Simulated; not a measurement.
# The (100) face of rock-salt TiC (20-atom slab): surface electronic structure, part 3 of 3

Wanted: the bands by layer, the work function or ionisation potential, and valence spectra of the (100) face of rock-salt TiC (20-atom slab).

What experiments report for this system:
- Work function, TiC(100) with Ti and C termination: 4.1 eV (quoted literature experimental value). Quoted in “Microstructure, Corrosion and Mechanical Properties of TiC Particles/Al-5Mg Composite Fillers for Tungsten Arc Welding of 5083 Aluminum Alloy”, 2019, pmc:6766326.

DFT, PBEsol, plane-wave PAW, scalar-relativistic; PAW set soft_1.

So far, work function, upper face (eV): step 2 (relaxing the atoms) 4.59.

## 3. Bands by layer (continued)

Shapes are the site's partial DOS without matrix elements, which overweights lines from ligand s bands. Table of intensity by emission energy less the core level's binding energy, zero at the Fermi level; read off at these points; values in % of the unpolarised maximum:

| emission energy less the core level's binding energy (eV) | C K | C K, E along x | C K, E along y | C K, E along z | Ti L-alpha |
| --- | --- | --- | --- | --- | --- |
| -14.00 | 0.168 | 0.169 | 0.169 | 0.166 | 0.452 |
| -13.50 | 0.196 | 0.197 | 0.197 | 0.195 | 0.551 |
| -13.00 | 0.239 | 0.239 | 0.239 | 0.238 | 0.694 |
| -12.50 | 0.312 | 0.311 | 0.311 | 0.314 | 0.917 |
| -12.00 | 0.452 | 0.448 | 0.448 | 0.459 | 1.30 |
| -11.50 | 0.692 | 0.685 | 0.685 | 0.704 | 2.02 |
| -11.00 | 1.04 | 1.03 | 1.03 | 1.05 | 3.53 |
| -10.50 | 1.46 | 1.46 | 1.46 | 1.47 | 6.90 |
| -10.00 | 1.80 | 1.80 | 1.80 | 1.79 | 13.0 |
| -9.50 | 1.76 | 1.78 | 1.78 | 1.74 | 16.7 |
| -9.00 | 1.39 | 1.39 | 1.39 | 1.38 | 12.8 |
| -8.50 | 1.08 | 1.08 | 1.08 | 1.07 | 7.20 |
| -8.00 | 0.950 | 0.962 | 0.962 | 0.925 | 3.77 |
| -7.50 | 1.06 | 1.08 | 1.08 | 1.03 | 2.59 |
| -7.00 | 1.39 | 1.41 | 1.41 | 1.33 | 2.37 |
| -6.50 | 2.09 | 2.14 | 2.14 | 2.00 | 2.76 |
| -6.00 | 4.21 | 4.32 | 4.32 | 4.01 | 4.37 |
| -5.50 | 10.1 | 10.4 | 10.4 | 9.56 | 8.59 |
| -5.00 | 20.0 | 20.7 | 20.7 | 18.6 | 15.6 |
| -4.50 | 35.3 | 36.5 | 36.5 | 32.8 | 25.1 |
| -4.00 | 51.2 | 52.8 | 52.8 | 48.1 | 32.7 |
| -3.50 | 59.2 | 61.5 | 61.5 | 54.7 | 39.2 |
| -3.00 | 80.7 | 82.2 | 82.2 | 77.8 | 69.3 |
| -2.50 | 99.4 | 98.5 | 98.5 | 101 | 98.5 |
| -2.38 | 99.5 | 97.5 | 97.5 | 103 | 99.9 |
| -2.00 | 85.4 | 81.0 | 81.0 | 94.3 | 90.7 |
| -1.50 | 60.8 | 57.1 | 57.1 | 68.2 | 66.3 |
| -1.00 | 43.2 | 43.4 | 43.4 | 42.6 | 45.1 |
| -0.50 | 25.6 | 25.9 | 25.9 | 24.9 | 27.3 |
| 0.00 | 8.83 | 8.46 | 8.46 | 7.76 | 12.0 |
| 0.50 | 1.95 | 1.93 | 1.93 | 1.94 | 3.39 |
| 1.00 | 1.23 | 1.22 | 1.22 | 1.24 | 2.00 |

Window up to 1.6 eV. Shell moments, by row:

| element | shell | occupied states an atom | centre of occupied part (eV) | rms width of occupied part (eV) | centre up to the window's top (eV) | rms width up to the window's top (eV) |
| --- | --- | --- | --- | --- | --- | --- |
| C | 2s | 1.359 | -9.248 | 1.68 | -9.195 | 1.832 |
| C | 2p | 3.261 | -2.787 | 1.445 | -2.55 | 1.665 |
| Ti | 4s | 0.4475 | -8.385 | 3.185 | -8.237 | 3.375 |
| Ti | 4p* | 0.1711 | -4.809 | 3.333 | -4.322 | 3.573 |
| Ti | 3d | 2.761 | -3.294 | 2.512 | -2.403 | 2.853 |

The spectra weight each projected shell by its atomic cross section (Dirac–Hartree–Slater) and angular factor, for linear light with the analyser at 0° from the polarisation. Broadening, on top of any smearing of the DOS itself: a Gaussian of 0.3 eV and a Lorentzian of 0.2 eV plus 0.08 times the binding energy (full widths), Fermi edge at 300 K. Each atom is damped by exp[−depth/(λ cos θ)], θ = 0° from the normal, λ from the universal curve. Curves are cut 10 eV under the photon energy, above any shell that the free atom's threshold puts out of reach, or at the lower edge of the window: 11.2 eV at 21.2 eV, 14.2 eV at 150 eV, 14.2 eV at 1486.7 eV, 14.2 eV at 5950 eV and 14.2 eV at 8047.8 eV. A star in tables and legends marks shells that hold the states left over by the projection (0.7 % of the filled ones), a stand-in for orbitals that the files don't project on. Dipole terms alone, which is rough above 3 keV; no background, satellites or final-state effects.

How the area divides among the shells (%):

| shell | 21.2 eV | 150 eV | 1486.7 eV | 5950 eV | 8047.8 eV |
| --- | --- | --- | --- | --- | --- |
| C 2s | 7.3 | 22.2 | 61.2 | 58.0 | 54.4 |
| C 2p | 66.3 | 11.4 | 2.1 | 0.4 | 0.3 |
| Ti 4s | 0.3 | 1.1 | 14.5 | 37.9 | 42.9 |
| Ti 3d | 26.0 | 65.0 | 21.0 | 3.0 | 1.9 |

Regions along c: top from 22.7 to 29.9 Å, middle from 13.0 to 19.5 Å.

States with weight above 0.08 nearest the zero at (½,0) of the zone, within the window kept, -5.8 to 1.9 eV (levels that the program groups as degenerate share a row):

| E (eV) | weight, total | weight, top | weight, middle |
| --- | --- | --- | --- |
| -2.08 | 2.00 | 0.38 | 0.34 |
| -1.84 | 2.00 | 0.26 | 0.88 |
| -1.35 | 2.00 | 0.46 | 0.57 |
| -0.79 | 2.00 | 0.87 | 0.08 |
| -0.74 | 2.00 | 0.87 | 0.07 |
| -0.54 | 2.00 | 0.30 | 0.92 |
| 0.37 | 2.00 | 0.72 | 0.16 |
| 0.43 | 2.00 | 0.18 | 1.06 |
| 1.18 | 2.00 | 0.34 | 0.58 |
| 1.90 | 2.00 | 0.40 | 0.60 |

States with weight above 0.08 nearest the zero at Γ of the zone, within the window kept, -5.8 to 1.9 eV (levels that the program groups as degenerate share a row):

| E (eV) | weight, total | weight, top | weight, middle |
| --- | --- | --- | --- |
| -0.39 | 2.00 | 0.06 | 0.97 |
| -0.32 | 1.00 | 0.16 | 0.30 |
| -0.30 | 2.00 | 0.45 | 0.36 |
| -0.27 | 2.00 | 0.13 | 0.26 |
| -0.12 | 2.00 | 0.59 | 0.55 |
| -0.09 | 2.00 | 0.09 | 1.22 |
| 0.04 | 1.00 | 0.19 | 0.29 |
| 0.06 | 2.00 | 0.58 | 0.59 |
| 0.34 | 2.00 | 0.56 | 0.35 |
| 0.36 | 1.00 | 0.24 | 0.43 |

States with weight above 0.08 nearest the zero at (0,½) of the zone, within the window kept, -5.8 to 1.9 eV (levels that the program groups as degenerate share a row):

| E (eV) | weight, total | weight, top | weight, middle |
| --- | --- | --- | --- |
| -2.92 | 2.00 | 0.11 | 1.02 |
| -2.90 | 2.00 | 0.07 | 1.15 |
| -2.85 | 2.00 | 0.28 | 0.34 |
| -2.81 | 2.00 | 0.14 | 0.59 |
| -2.74 | 2.00 | 0.10 | 1.09 |
| -2.73 | 2.00 | 0.43 | 0.59 |
| -2.63 | 2.00 | 0.21 | 1.06 |
| -2.62 | 2.00 | 0.74 | 0.18 |
| -2.10 | 2.00 | 0.97 | 0.00 |
| -2.09 | 2.00 | 0.96 | 0.01 |

States with weight above 0.08 nearest the zero at (½,½) of the zone, within the window kept, -5.8 to 1.9 eV (levels that the program groups as degenerate share a row):

| E (eV) | weight, total | weight, top | weight, middle |
| --- | --- | --- | --- |
| -2.92 | 2.00 | 0.11 | 1.02 |
| -2.90 | 2.00 | 0.07 | 1.15 |
| -2.85 | 2.00 | 0.28 | 0.34 |
| -2.81 | 2.00 | 0.14 | 0.59 |
| -2.74 | 2.00 | 0.10 | 1.09 |
| -2.73 | 2.00 | 0.43 | 0.59 |
| -2.63 | 2.00 | 0.21 | 1.06 |
| -2.62 | 2.00 | 0.74 | 0.18 |
| -2.10 | 2.00 | 0.97 | 0.00 |
| -2.09 | 2.00 | 0.96 | 0.01 |

The largest force component on a free atom is 0.017 eV/Å, so the atoms are at rest for these settings too. At the Fermi level the DOS is 2.54 states/eV a cell, and on the broadened curves Ti 3d holds 53 % of the total there.

## 4. Results

```yaml
work_function: 4.59 eV
ti_3d_centre_of_the_filled_part_above_minus_10_ev_from_the_plotted_curve_middle: -3.30 eV
ti_3d_centre_of_the_filled_part_above_minus_10_ev_from_the_plotted_curve_layer_3: -3.32 eV
ti_3d_centre_of_the_filled_part_above_minus_10_ev_from_the_plotted_curve_layer_1: -2.73 eV
```

In words: The Fermi level of the (100) face of rock-salt TiC (20-atom slab) lies 4.59 eV below the vacuum. Only the strongest levels a point were stored, too few to count surface states. At 21.2 eV the valence spectrum has its highest listed peak within 10.8 eV at 2.4 eV (C 2p). At 1486.7 eV the valence spectrum has its highest listed peaks within 13 eV at 2.4 eV (Ti 3d) and 9.5 eV (C 2s). The shell named is the one with most of the intensity, cross sections included, not always the one with most states there. In the main run, from 1486.7 eV towards hard X-rays the Ti 4s share grows by 28 points, as its cross section falls more slowly with photon energy than those of the shells it gains on. No difference from the measured values is worked out, since they weren't matched one to one with these outputs.

Wall times of the underlying runs (PBEsol, TiC, 20 atoms, cutoff 420 eV), all on 4 threads of Arm Neoverse V2, shared host:

| run | k-mesh | wall time |
| --- | --- | --- |
| relaxation of atoms | 14×14×1 | 1.7 min |
| SCF, states at listed k-points and DOS | 18×18×1 | 79 s |

[Logs are printed without paths, hosts, clocks, repeated set-up lines and the standing remarks that a program may print on its own settings, such as how far it seeks lower states.]

[Hosts, paths, dates, database ids (printed as entryN), source tags and the programs' standing remarks are cut or masked in the printed files.]

[Maps of the electrostatic potential energy from the program leave out the sawtooth potential of an applied field or a dipole correction, so their vacuum need not be flat; work functions include it.]
